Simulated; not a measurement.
# Angle-resolved view of the (210) face of CsCl-type YCu (slab Y6Cu5), part 2 of 2

Wanted: the bands by layer, the work function or ionisation potential, and valence spectra of the (210) face of CsCl-type YCu (slab Y6Cu5).

DFT, LDA, plane-wave PAW, default files, scalar-relativistic.

So far, work function, upper face (eV): step 3 (relaxation) 3.28.

**4. Bands by layer**

The main run: bands along the zone's path, each state's share in the top and middle regions, the DOS and the planar potential.

input.yaml

```yaml
crystal:
  lattice:
    - [3.45811539, 0.0, 0.0]
    - [0.0, 7.7325810861, 0.0]
    - [0.0, 0.0, 21.7325810861]
  atoms:
    - { symbol: "Y", position: [1.0, 0.196669184, 0.6690448846] }
    - { symbol: Cu, position: [0.5, 0.9278231343, 0.6271640416] }
    - { symbol: "Y", position: [1.0, 0.6227192254, 0.6031740643] }
    - { symbol: Cu, position: [0.5, 0.326224722, 0.5793575087] }
    - { symbol: "Y", position: [1.0, 0.01943911, 0.535580592] }
    - { symbol: Cu, position: [0.5, 0.71943911, 0.5] }
    - { symbol: "Y", position: [1.0, 0.41943911, 0.464419408] }
    - { symbol: Cu, position: [0.5, 0.112653498, 0.4206424913] }
    - { symbol: "Y", position: [1.0, 0.8161589946, 0.3968259357] }
    - { symbol: Cu, position: [0.5, 0.5110550857, 0.3728359584] }
    - { symbol: "Y", position: [1.0, 0.242209036, 0.3309551154] }
kpoints:
  mp_grid: { grid: [12, 6, 1] }
scf:
  occupations: { method: fermi_dirac, width: 0.05 }
  n_extra_bands: 16
hamiltonian:
  xc: lda
  pseudopotentials: { kind: paw }
output:
  forces: true
  write_potential: true
  volumetric_format: []
  dos:
    projected: true
    de: 0.05
    e_range: [-30, 12]
    method: { smearing: { sigma: 0.15, scheme: gaussian } }
  eigenstates:
    kpoints:
      - [0.5, 0.0, 0.0]
      - [0.45833333, 0.0, 0.0]
      - [0.41666667, 0.0, 0.0]
      - [0.375, 0.0, 0.0]
      - [0.33333333, 0.0, 0.0]
      - [0.29166667, 0.0, 0.0]
      # [... 28 more points ...]
      - [0.5, 0.16666667, 0.0]
      - [0.5, 0.08333333, 0.0]
    e_range: [-8.0, 4.0]
    unfold:
      supercell_matrix: [[1, 0, 0], [0, 1, 0], [0, 0, 1]]
      layers:
        axis: 3
        edges: [0.1469, 0.431586, 0.431686, 0.568312, 0.568412, 0.853099]
```

Run with:

```sh
dft run input.yaml --threads 4 --pin off --max-ram 14336MiB --backend cpu --events-out ev --progress --plain --runs-dir out
```

Numbers of over 12 decimals in the logs are rounded to 6 here.

What it wrote:

```text
[...]
Crystal: 11 atoms, lattice volume = 581.133 Å³
Basis set: ecut = 420 eV, 11351 PW (Γ)
Bands: 97, of which v1, the nominal top of the filled ones, is band 81 counted from 1 (80 counted from 0)
Symmetry: 4 space group operations
[...]
k-points: 28 of 72
[...]
SCF iter   1: F=—  HF=-55249.937866 eV  |F-HF|=—  |Δ(HF+E_count)|=         —  Δρ=8.19e-3  dr2=2.89e-1  ethr=1.77e-3  ⟨swp⟩=7.9  Hψ=10604  notcnv=0  defer=2
[...]
SCF iter  11: F=-55249.883352 eV  HF=-55249.883352 eV  |F-HF|=1.12e-8  |Δ(HF+E_count)|=   4.33e-8  Δρ=1.90e-6  dr2=1.68e-8  ethr=6.21e-11  ⟨swp⟩=17.0  Hψ=18878  notcnv=0
SCF 1 converged in 11 iterations: F = -55249.883352 eV  dr2 = 1.68e-8
[...]
SCF converged after 11 iterations
Free energy (F): -55249.883352 eV
[...]
Internal energy: -55249.832514 eV  (E = F + TS)
E sigma→0 (E₀):  -55249.857933 eV
Entropy (-TS):   -0.050838 eV (-4.622 meV/atom)
Fermi energy:    2.992463 eV
[...]
--- Forces (eV/Å), atoms counted from 1 ---
  atom   1  Y      0.00000000    -0.01859664     0.00170001
  atom   2  Cu     0.00000000     0.00111918    -0.01540171
  atom   3  Y      0.00000000     0.03346311    -0.00090080
  atom   4  Cu     0.00000000    -0.01160949    -0.00065205
  atom   5  Y      0.00000000    -0.01770612    -0.75033998
  atom   6  Cu     0.00000000     0.00000000     0.00000000
  atom   7  Y      0.00000000     0.01770612     0.75033998
  atom   8  Cu     0.00000000     0.01160949     0.00065205
  atom   9  Y      0.00000000    -0.03346311     0.00090080
  atom  10  Cu     0.00000000    -0.00111918     0.01540171
  atom  11  Y      0.00000000     0.01859664    -0.00170001
  max |Σ_I F_I| component: 1.61e-16 eV/Å
--- Band table (eV; the first three rows and the last of 28) ---
  k-point 0: bands = [... 77 lower, 1.9427, 2.6289, 3.1957, 3.2494, 3.3678, 3.3700, 3.4868, 3.6537, ... 12 higher]
  k-point 1: bands = [... 77 lower, 2.0769, 2.6571, 3.2001, 3.2572, 3.3355, 3.3436, 3.4007, 3.6319, ... 12 higher]
  k-point 2: bands = [... 77 lower, 2.5063, 2.6842, 3.0804, 3.2411, 3.2562, 3.3142, 3.3950, 3.4885, ... 12 higher]
  k-point 27: bands = [... 77 lower, 1.5652, 2.0244, 2.1374, 2.4735, 2.5310, 3.5356, 3.7664, 3.8207, ... 12 higher]
```

Elapsed: 56 s, on 4 threads of Arm Neoverse V2, shared host; peak memory 2.3 GiB.

Numbers from this step:

```yaml
free_energy: -55249.8834 eV
energy_at_zero_smearing: -55249.8579 eV
smearing_term_ts: 0.05084 eV
fermi_energy: 2.992 eV
share_of_occupied_states_in_no_projected_shell: 0.0101 of the occupied states in the window
dos_at_the_fermi_level: 6.662 states/eV/cell
work_function_upper_face: 3.281 eV
work_function_lower_face: 3.281 eV
```

A(k,E), total over k along the path and E. Zero: Fermi level.

Values in eV⁻¹, 12 rows by 16 columns, each cell a mean:
```
 7.5  6.2  5.7  5.4  4.9  5.2  5.9  5.1  4.8  6.5  5.8  5.4  6.3  7.4  7.5  7.5
 3.5  4.8  6.7  8.9  8.2  7.3  6.6  5.3  5.4  6.7  7.4  6.6  6.6  6.5  5.0  3.6
 4.7  5.5  5.1  4.8  5.2  5.9  6.5  7.6  8.2  7.8  6.4  4.2  1.8  1.2  3.6  4.4
 5.9  6.1  4.9  3.3  2.4  2.3  3.1  3.4  3.4  3.0  4.1  6.8  5.5  4.7  5.5  5.6
 1.9  1.6  1.6  2.5  2.4  2.6  1.7  0.8  0.4  0.8  1.3  1.2  4.6  5.7  2.5  1.6
 7.5  4.7  3.6  3.6  4.1  4.0  3.9  3.3  3.3  3.1  2.4  3.7  5.9  6.6  8.0  8.1
22.2 24.6 26.0 24.9 23.2 22.7 23.0 23.4 23.8 24.9 25.8 25.4 22.2 21.4 21.7 21.6
 5.9  5.8  4.8  5.5  7.2  7.3  6.9  6.7  6.4  5.6  4.8  5.4  5.8  5.9  6.1  5.9
 0.3  0.6  1.2  1.3  1.4  1.3  2.0  2.2  1.7  2.5  2.4  0.7  0.3  0.3  0.3  0.3
 0.1  0.1  0.2  1.3  1.0  0.5  1.0  1.6  2.1  0.5  0.1  0.1  0.1  0.1  0.1  0.1
 0.1  0.1  0.1  0.1  0.4  0.9  0.3  0.1  0.1  0.1  0.1  0.1  0.1  0.1  0.1  0.1
 0.0  0.0  0.0  0.0  0.0  0.1  0.0  0.0  0.0  0.0  0.0  0.0  0.0  0.0  0.0  0.0
```
Columns: k along the path (Å⁻¹) from 0 to 2.63 (not evenly spaced); rows upwards: E (eV) from -7.7 to 2.13.

A(k,E), top over k along the path and E. Zero: Fermi level.

Values in eV⁻¹, 12 rows by 16 columns, each cell a mean:
```
2.9 2.3 2.2 2.0 1.8 1.7 1.9 1.7 1.7 2.3 2.1 2.0 2.4 2.8 2.9 2.9
1.3 2.0 2.8 3.4 3.0 2.6 2.3 1.8 1.8 2.3 2.9 2.6 2.4 2.3 1.8 1.3
1.9 2.1 1.7 1.6 1.9 2.2 2.5 2.9 3.1 3.0 2.3 1.5 0.6 0.4 1.4 1.8
1.8 1.9 1.6 1.2 0.9 0.9 1.1 1.2 1.2 1.0 1.4 2.3 2.1 1.9 1.9 1.8
0.7 0.5 0.6 0.9 0.8 0.9 0.6 0.3 0.1 0.3 0.4 0.4 1.4 1.8 0.8 0.6
2.4 1.5 1.2 1.2 1.4 1.4 1.3 1.0 1.0 1.0 0.8 1.2 1.8 2.1 2.6 2.6
7.8 8.7 9.1 8.7 8.1 8.0 8.2 8.3 8.4 8.8 9.1 9.0 7.9 7.5 7.6 7.6
2.1 2.0 1.7 1.9 2.5 2.5 2.5 2.5 2.4 2.2 1.8 1.8 2.0 2.1 2.1 2.1
0.1 0.2 0.3 0.5 0.6 0.5 0.7 0.7 0.6 0.7 0.6 0.2 0.1 0.1 0.1 0.1
0.0 0.0 0.1 0.3 0.3 0.2 0.3 0.4 0.5 0.1 0.0 0.0 0.0 0.0 0.0 0.0
0.0 0.0 0.0 0.0 0.1 0.2 0.1 0.0 0.0 0.0 0.0 0.0 0.0 0.0 0.0 0.0
0.0 0.0 0.0 0.0 0.0 0.0 0.0 0.0 0.0 0.0 0.0 0.0 0.0 0.0 0.0 0.0
```
Columns: k along the path (Å⁻¹) from 0 to 2.63 (not evenly spaced); rows upwards: E (eV) from -7.7 to 2.13.

A(k,E), middle over k along the path and E. Zero: Fermi level.

Values in eV⁻¹, 12 rows by 16 columns, each cell a mean:
```
1.7 1.5 1.3 1.3 1.4 1.7 1.9 1.7 1.4 1.8 1.6 1.4 1.5 1.7 1.8 1.7
0.9 0.8 1.1 2.1 2.3 2.1 2.0 1.6 1.7 2.0 1.6 1.4 1.8 1.9 1.4 1.0
1.0 1.4 1.7 1.5 1.4 1.5 1.6 1.9 2.0 1.8 1.8 1.2 0.5 0.3 0.8 0.9
2.2 2.3 1.6 1.0 0.7 0.6 0.8 1.0 1.0 1.0 1.4 2.1 1.3 1.0 1.6 2.0
0.5 0.5 0.5 0.7 0.7 0.8 0.5 0.3 0.1 0.2 0.4 0.4 1.7 2.1 0.9 0.5
2.7 1.7 1.2 1.2 1.3 1.2 1.4 1.2 1.2 1.1 0.9 1.3 2.2 2.4 2.9 2.9
6.5 7.1 7.7 7.5 7.0 6.8 6.6 6.8 6.9 7.3 7.6 7.4 6.4 6.3 6.5 6.4
1.8 1.8 1.3 1.6 2.2 2.2 2.0 1.7 1.6 1.3 1.2 1.7 1.8 1.8 1.8 1.7
0.1 0.3 0.5 0.3 0.2 0.2 0.6 0.7 0.5 1.1 1.1 0.3 0.1 0.1 0.1 0.1
0.0 0.0 0.1 0.6 0.5 0.2 0.5 0.8 1.0 0.2 0.0 0.0 0.0 0.0 0.0 0.0
0.0 0.0 0.0 0.0 0.2 0.5 0.1 0.0 0.0 0.0 0.0 0.0 0.0 0.0 0.0 0.0
0.0 0.0 0.0 0.0 0.0 0.0 0.0 0.0 0.0 0.0 0.0 0.0 0.0 0.0 0.0 0.0
```
Columns: k along the path (Å⁻¹) from 0 to 2.63 (not evenly spaced); rows upwards: E (eV) from -7.7 to 2.13.

Peaks of A(k,E) at the labelled points: for each region the eleven nearest the zero at most, each over 6 % of that point's highest, and the highest may be left out; weight and spread sum the levels within three half widths or 0.3 eV, so near peaks share levels. Peaks of the spectral function, the first 40 of 132 rows:

| point | weight on | E (eV) | A (1/eV) | weight near the peak | rms spread of levels (eV) |
| --- | --- | --- | --- | --- | --- |
| X | total | -1.38 | 6.777 | 1 | 0 |
| X | total | -0.84 | 13.04 | 3 | 0.117 |
| X | total | -0.6 | 8.386 | 5 | 0.187 |
| X | total | -0.48 | 9.45 | 3 | 0.084 |
| X | total | -0.4 | 9.14 | 3 | 0.084 |
| X | total | -0.06 | 7.683 | 3 | 0.101 |
| X | total | 0.1 | 9.157 | 3 | 0.101 |
| X | total | 0.16 | 8.809 | 3 | 0.101 |
| X | total | 0.54 | 8.004 | 2 | 0.056 |
| X | total | 0.64 | 8.001 | 3 | 0.159 |
| X | total | 0.92 | 6.969 | 2 | 0.134 |
| X | top | -1.38 | 2.6 | 0.388 | 0 |
| X | top | -0.84 | 3.706 | 0.878 | 0.119 |
| X | top | -0.6 | 2.695 | 1.552 | 0.186 |
| X | top | -0.46 | 3.018 | 0.996 | 0.086 |
| X | top | -0.4 | 3.263 | 0.996 | 0.086 |
| X | top | -0.06 | 3.055 | 1.301 | 0.099 |
| X | top | 0.1 | 4.063 | 1.301 | 0.099 |
| X | top | 0.16 | 3.917 | 1.301 | 0.099 |
| X | top | 0.54 | 2.379 | 0.678 | 0.055 |
| X | top | 0.64 | 3.096 | 1.033 | 0.155 |
| X | top | 0.92 | 2.481 | 0.764 | 0.134 |
| X | middle | -1.38 | 1.572 | 0.224 | 0 |
| X | middle | -0.84 | 5.622 | 1.244 | 0.113 |
| X | middle | -0.6 | 2.993 | 1.894 | 0.184 |
| X | middle | -0.48 | 3.472 | 1.006 | 0.08 |
| X | middle | -0.06 | 1.569 | 0.397 | 0.105 |
| X | middle | 0.1 | 1.025 | 0.397 | 0.105 |
| X | middle | 0.16 | 0.97 | 0.397 | 0.105 |
| X | middle | 0.54 | 3.242 | 0.642 | 0.05 |
| X | middle | 0.64 | 1.805 | 0.933 | 0.167 |
| X | middle | 0.92 | 2.002 | 0.47 | 0.13 |
| X | middle | 1.54 | 5.535 | 1.051 | 0.025 |
| Γ | total | -1.66 | 6.6 | 1 | 0 |
| Γ | total | -1.26 | 7.022 | 2 | 0.104 |
| Γ | total | -1.06 | 6.755 | 2 | 0.104 |
| Γ | total | -0.36 | 6.713 | 1 | 0 |
| Γ | total | 0.24 | 12.01 | 5 | 0.102 |
| Γ | total | 0.38 | 15.72 | 6 | 0.151 |
| Γ | total | 0.48 | 9.953 | 7 | 0.179 |

The DOS has structure finer than the step of the table below, so its rows give means over 2 eV, whole bins alone (the curve runs from -25.3 to 1.93 eV). Peaks (eV: height): total -22.9: 43.8, -3.3: 75.0, 0.6: 16.9; Cu 3d -3.3: 69.7; Y 4d -3.5: 4.03, -0.3: 7.10, 0.6: 13.3; Y 5s -4.6: 1.05, -3.6: 0.973, -0.8: 1.93, 0.7: 1.01; Cu 4s -4.1: 2.51, -2.4: 1.73, -0.3: 0.508.

* holds the states left over by the projection beside any projected weight of its own, shared among the starred shells. DOS against E, zero at the Fermi level; means over each step; 7 of 8 lines; values in states/eV/cell:

| E (eV) | total | Cu 3d | Y 4d | Y 5s | Cu 4s | Y 5p* | Cu 4p* |
| --- | --- | --- | --- | --- | --- | --- | --- |
| -24 | 5.68 | 0.00943 | 0.0297 | 0.0142 | 0.0399 | 0 | 1.3e-4 |
| -22 | 12.3 | 0.0228 | 0.0727 | 0.0340 | 0.0469 | 0 | 2.6e-4 |
| -20 | 0 | 0 | 0 | 0 | 0 | 0 | 0 |
| -18 | 0 | 0 | 0 | 0 | 0 | 0 | 0 |
| -16 | 0 | 0 | 0 | 0 | 0 | 0 | 0 |
| -14 | 0 | 0 | 0 | 0 | 0 | 0 | 0 |
| -12 | 0 | 0 | 0 | 0 | 0 | 0 | 0 |
| -10 | 0 | 0 | 0 | 0 | 0 | 0 | 0 |
| -8 | 0 | 0 | 0 | 0 | 0 | 0 | 0 |
| -6 | 0.627 | 0.00759 | 0.0199 | 0.318 | 0.265 | 0.0146 | 0.00138 |
| -4 | 23.5 | 19.3 | 1.93 | 0.831 | 1.24 | 0.148 | 0.0289 |
| -2 | 7.91 | 4.53 | 1.77 | 0.759 | 0.687 | 0.106 | 0.0585 |
| 0 | 11.3 | 0.649 | 8.20 | 1.08 | 0.347 | 0.605 | 0.467 |

Sums over each group's atoms; a table of it gives point samples, which can step over narrow peaks. DOS of the group against E, zero at the Fermi level; 7 of 18 lines; values in states/eV:

| E (eV) | middle: Cu 3d | layer 2: Cu 3d | other layers: Cu 3d | other layers: Y 4d | middle: Y 4d | layer 1: Y 4d | layer 3: Y 4d |
| --- | --- | --- | --- | --- | --- | --- | --- |
| -24 | 0 | 0 | 0 | 0 | 0 | 0 | 0 |
| -23 | 0.0384 | 0.0114 | 0.0114 | 0.0647 | 0.0754 | 0.0327 | 0.0320 |
| -22 | 2.8e-4 | 2.0e-4 | 2.0e-4 | 2.9e-4 | 4.5e-4 | 1.1e-4 | 1.8e-4 |
| -21 | 0 | 0 | 0 | 0 | 0 | 0 | 0 |
| -20 | 0 | 0 | 0 | 0 | 0 | 0 | 0 |
| -19 | 0 | 0 | 0 | 0 | 0 | 0 | 0 |
| -18 | 0 | 0 | 0 | 0 | 0 | 0 | 0 |
| -17 | 0 | 0 | 0 | 0 | 0 | 0 | 0 |
| -16 | 0 | 0 | 0 | 0 | 0 | 0 | 0 |
| -15 | 0 | 0 | 0 | 0 | 0 | 0 | 0 |
| -14 | 0 | 0 | 0 | 0 | 0 | 0 | 0 |
| -13 | 0 | 0 | 0 | 0 | 0 | 0 | 0 |
| -12 | 0 | 0 | 0 | 0 | 0 | 0 | 0 |
| -11 | 0 | 0 | 0 | 0 | 0 | 0 | 0 |
| -10 | 0 | 0 | 0 | 0 | 0 | 0 | 0 |
| -9 | 0 | 0 | 0 | 0 | 0 | 0 | 0 |
| -8 | 0 | 0 | 0 | 0 | 0 | 0 | 0 |
| -7 | 0 | 0 | 0 | 0 | 0 | 0 | 0 |
| -6 | 0.00123 | 5.2e-4 | 5.2e-4 | 0.00325 | 0.00111 | 0.00130 | 0.00195 |
| -5 | 0.0325 | 0.0144 | 0.0144 | 0.0482 | 0.0328 | 0.0166 | 0.0316 |
| -4 | 2.09 | 1.21 | 1.21 | 0.684 | 1.26 | 0.298 | 0.386 |
| -3 | 31.1 | 5.81 | 5.81 | 0.575 | 0.544 | 0.241 | 0.334 |
| -2 | 0.536 | 0.119 | 0.119 | 0.357 | 0.461 | 0.165 | 0.192 |
| -1 | 0.414 | 0.0966 | 0.0966 | 1.62 | 1.62 | 0.791 | 0.827 |
| 0 | 0.313 | 0.0553 | 0.0553 | 1.91 | 1.35 | 1.08 | 0.826 |
| 1 | 0.193 | 0.0883 | 0.0883 | 3.23 | 2.02 | 1.84 | 1.39 |

Simulated valence spectra by photon energy, shown to 13 eV, since a deeper line would dwarf them at some energies; the 100 % can be that line's tail at the edge; this run's widths, added to any smearing of the DOS itself: Gaussian 0.6 eV, Lorentzian 0.1 eV plus 0.03 an eV of depth. Table of intensity by binding energy, zero at the Fermi level; values in % of the maximum within 13 eV:

| binding energy (eV) | 21.2 eV | 40.8 eV | 400 eV | 1486.7 eV | 9251.7 eV |
| --- | --- | --- | --- | --- | --- |
| -1 | 1.34 | 0.449 | 0.281 | 0.417 | 1.61 |
| 0 | 44.4 | 7.96 | 2.67 | 5.51 | 23.9 |
| 1 | 66.8 | 12.5 | 4.71 | 9.44 | 52.9 |
| 2 | 26.3 | 9.58 | 7.21 | 9.37 | 39.0 |
| 3 | 79.9 | 81.6 | 82.1 | 82.4 | 88.9 |
| 4 | 46.3 | 28.5 | 25.6 | 28.7 | 78.3 |
| 5 | 5.17 | 2.64 | 2.11 | 3.74 | 41.2 |
| 6 | 1.18 | 0.843 | 0.671 | 1.35 | 16.9 |
| 7 | 0.475 | 0.418 | 0.314 | 0.499 | 2.88 |
| 8 | 0.286 | 0.304 | 0.200 | 0.368 | 2.05 |
| 9 | 0.195 | 0.258 | 0.146 | 0.325 | 1.98 |
| 10 | 0.142 | 0.243 | 0.116 | 0.318 | 2.10 |
| 11 | 0.108 | 0.246 | 0.100 | 0.333 | 2.35 |
| 12 | - | 0.264 | 0.0927 | 0.368 | 2.72 |

Maxima picked by a test of local sharpness, so broad peaks and shoulders can be missing; peaks within 0.45 eV of a curve's cut are left out. Valence peaks, by row:

| photon energy (eV) | binding energy (eV) | height (% of the maximum within 13 eV) | main shell | its share (%) |
| --- | --- | --- | --- | --- |
| 21.2 | 3.3 | 100 | Cu 3d | 57.76 |
| 21.2 | 0.55 | 84.24 | Y 4d | 97.72 |
| 40.8 | 22.85 | 100.7 | Y 4p | 99.64 |
| 40.8 | 3.25 | 100 | Cu 3d | 93.44 |
| 40.8 | 0.55 | 15.1 | Y 4d | 84.57 |
| 400 | 22.85 | 19.91 | Y 4p | 99.14 |
| 400 | 3.25 | 100 | Cu 3d | 98.29 |
| 400 | 0.65 | 5.219 | Y 4d | 55.73 |
| 1487 | 22.85 | 149.7 | Y 4p | 99.74 |
| 1487 | 3.25 | 100 | Cu 3d | 94.65 |
| 1487 | 0.6 | 10.88 | Y 4d | 63.72 |
| 9252 | 22.8 | 1235 | Y 4p | 99.69 |
| 9252 | 3.3 | 100 | Cu 3d | 52.74 |
| 9252 | 0.75 | 57.69 | Y 5s | 64.28 |

From the Fermi level. The planar mean, electrostatic potential by z:

| z (Å) | planar mean, electrostatic potential (eV) |
| --- | --- |
| 0.0 | 3.28 |
| 0.5 | 3.28 |
| 1.0 | 3.28 |
| 1.5 | 3.28 |
| 2.0 | 3.28 |
| 2.5 | 3.28 |
| 3.0 | 3.28 |
| 3.5 | 3.27 |
| 4.0 | 3.25 |
| 4.5 | 3.20 |
| 5.0 | 3.06 |
| 5.5 | 2.71 |
| 6.0 | 1.83 |
| 6.5 | -0.719 |
| 7.0 | -4.14 |
| 7.5 | -6.40 |
| 8.0 | -8.23 |
| 8.5 | -9.55 |
| 9.0 | -8.73 |
| 9.5 | -6.94 |
| 10.0 | -5.79 |
| 10.5 | -7.08 |
| 11.0 | -7.16 |
| 11.5 | -6.37 |
| 12.0 | -6.22 |
| 12.5 | -7.87 |
| 13.0 | -9.51 |
| 13.5 | -8.91 |
| 14.0 | -7.35 |
| 14.5 | -5.18 |
| 15.0 | -2.48 |
| 15.5 | 1.02 |
| 16.0 | 2.40 |
| 16.5 | 2.94 |
| 17.0 | 3.15 |
| 17.5 | 3.23 |
| 18.0 | 3.26 |
| 18.5 | 3.28 |
| 19.0 | 3.28 |
| 19.5 | 3.28 |
| 20.0 | 3.28 |
| 20.5 | 3.28 |
| 21.0 | 3.28 |
| 21.5 | 3.28 |

The intensity has structure finer than the step of the table below, so its rows give means over 1 eV, whole bins alone (the curve runs from -25.3 to 1.43 eV). Peaks (eV: height): Y L-beta2 -0.7: 99.9; Cu L-alpha -3.3: 99.8.

Shapes are the site's partial DOS without matrix elements, which overweights lines from ligand s bands. Table of intensity by emission energy less the core level's binding energy, zero at the Fermi level; means over each step; values in % of the unpolarised maximum:

| emission energy less the core level's binding energy (eV) | Y L-beta2 | Cu L-alpha |
| --- | --- | --- |
| -24 | 1.33 | 0.0730 |
| -23 | 2.15 | 0.127 |
| -22 | 1.74 | 0.103 |
| -21 | 0.978 | 0.0710 |
| -20 | 0.678 | 0.0691 |
| -19 | 0.589 | 0.0746 |
| -18 | 0.581 | 0.0835 |
| -17 | 0.612 | 0.0951 |
| -16 | 0.673 | 0.110 |
| -15 | 0.760 | 0.129 |
| -14 | 0.879 | 0.154 |
| -13 | 1.04 | 0.187 |
| -12 | 1.26 | 0.233 |
| -11 | 1.56 | 0.297 |
| -10 | 2.00 | 0.393 |
| -9 | 2.68 | 0.544 |
| -8 | 3.80 | 0.804 |
| -7 | 5.94 | 1.31 |
| -6 | 10.9 | 2.57 |
| -5 | 24.7 | 7.58 |
| -4 | 52.5 | 44.2 |
| -3 | 64.5 | 78.8 |
| -2 | 68.2 | 18.2 |
| -1 | 93.0 | 5.47 |
| 0 | 73.4 | 2.64 |

Recipe: projected DOS times atomic cross section and asymmetry factor (linear light, 10° from the polarisation), occupied states only, Fermi edge at 77 K, a Lorentzian width of 0.1 eV growing by 0.03 eV per eV of binding energy, and a resolution of 0.6 eV. Each atom is damped by exp[−depth/(λ cos θ)], θ = 0° from the normal, λ from the universal curve. Curves are cut 10 eV under the photon energy, above any shell that the free atom's threshold puts out of reach, or at the lower edge of the window: 11.2 eV at 21.2 eV, 25.3 eV at 40.8 eV, 25.3 eV at 400 eV, 25.3 eV at 1486.7 eV and 25.3 eV at 9251.7 eV. A star in tables and legends marks shells that hold the states left over by the projection (1.0 % of the filled ones), a stand-in for orbitals that the files don't project on. Matrix elements of the solid and inelastic losses aren't modelled, nor non-dipole terms, which matter above 3 keV.

Share of each shell in the spectrum's area (%), by photon energy:

| shell | 21.2 eV | 40.8 eV | 400 eV | 1486.7 eV | 9251.7 eV |
| --- | --- | --- | --- | --- | --- |
| Y 5s | 0.4 | 0.4 | 0.4 | 1.1 | 4.8 |
| Y 4p | 0.0 | 56.6 | 22.8 | 66.6 | 87.0 |
| Y 4d | 73.7 | 9.4 | 4.5 | 4.1 | 0.7 |
| Cu 4s | 0.3 | 0.3 | 0.5 | 1.5 | 5.0 |
| Cu 3d | 25.3 | 33.3 | 71.7 | 26.6 | 2.4 |

Regions along c: top from 12.4 to 18.5 Å, middle from 9.4 to 12.4 Å. The top region's edge passes close to a layer, so the weights are only a guide.

The largest force component on a free atom is 0.033 eV/Å, a little over the usual target of 0.03 eV/Å. At the Fermi level the DOS is 6.66 states/eV a cell, and on the broadened curves Y 4d holds 71 % of the total there.

**5. What came out**

```
work function                                                                : 3.28 eV
Cu 3d centre of the filled part above −10 eV, from the plotted curve, middle : -3.15 eV
Y 4d centre of the filled part above −10 eV, from the plotted curve, middle  : -2.02 eV
Y 4d centre of the filled part above −10 eV, from the plotted curve, layer 1 : -1.51 eV
Y 4d centre of the filled part above −10 eV, from the plotted curve, layer 3 : -1.68 eV
```

In words: The Fermi level of the (210) face of CsCl-type YCu (slab Y6Cu5) lies 3.28 eV below the vacuum. Only the strongest levels a point were stored, too few to count surface states. At 21.2 eV the valence spectrum has its highest listed peaks within 10.8 eV at 0.6 eV (Y 4d) and 3.3 eV (Cu 3d). At 1486.7 eV the valence spectrum has its highest listed peak within 13 eV at 3.2 eV (Cu 3d), and the deeper Y 4p line at 22.9 eV is higher still (without the spin–orbit splitting that a measurement shows). The shell named is the one with most of the intensity, cross sections included, not always the one with most states there. The structure comes from a computed Materials Project entry, not from a measurement. Small or evenly spaced maxima in the DOS and spectra can be ripples of the k-mesh or the slab's few quantum-well levels. The slab's own atoms span 7.3 Å, so bulk bands appear as a few quantum-well levels, and states of the two faces can mix.

[Logs are printed without paths, hosts, clocks, repeated set-up lines and the standing remarks that a program may print on its own settings, such as how far it seeks lower states.]

[Hosts, paths, dates, database ids (printed as entryN), source tags and the programs' standing remarks are cut or masked in the printed files.]

[Maps of the electrostatic potential energy from the program leave out the sawtooth potential of an applied field or a dipole correction, so their vacuum need not be flat; work functions include it.]
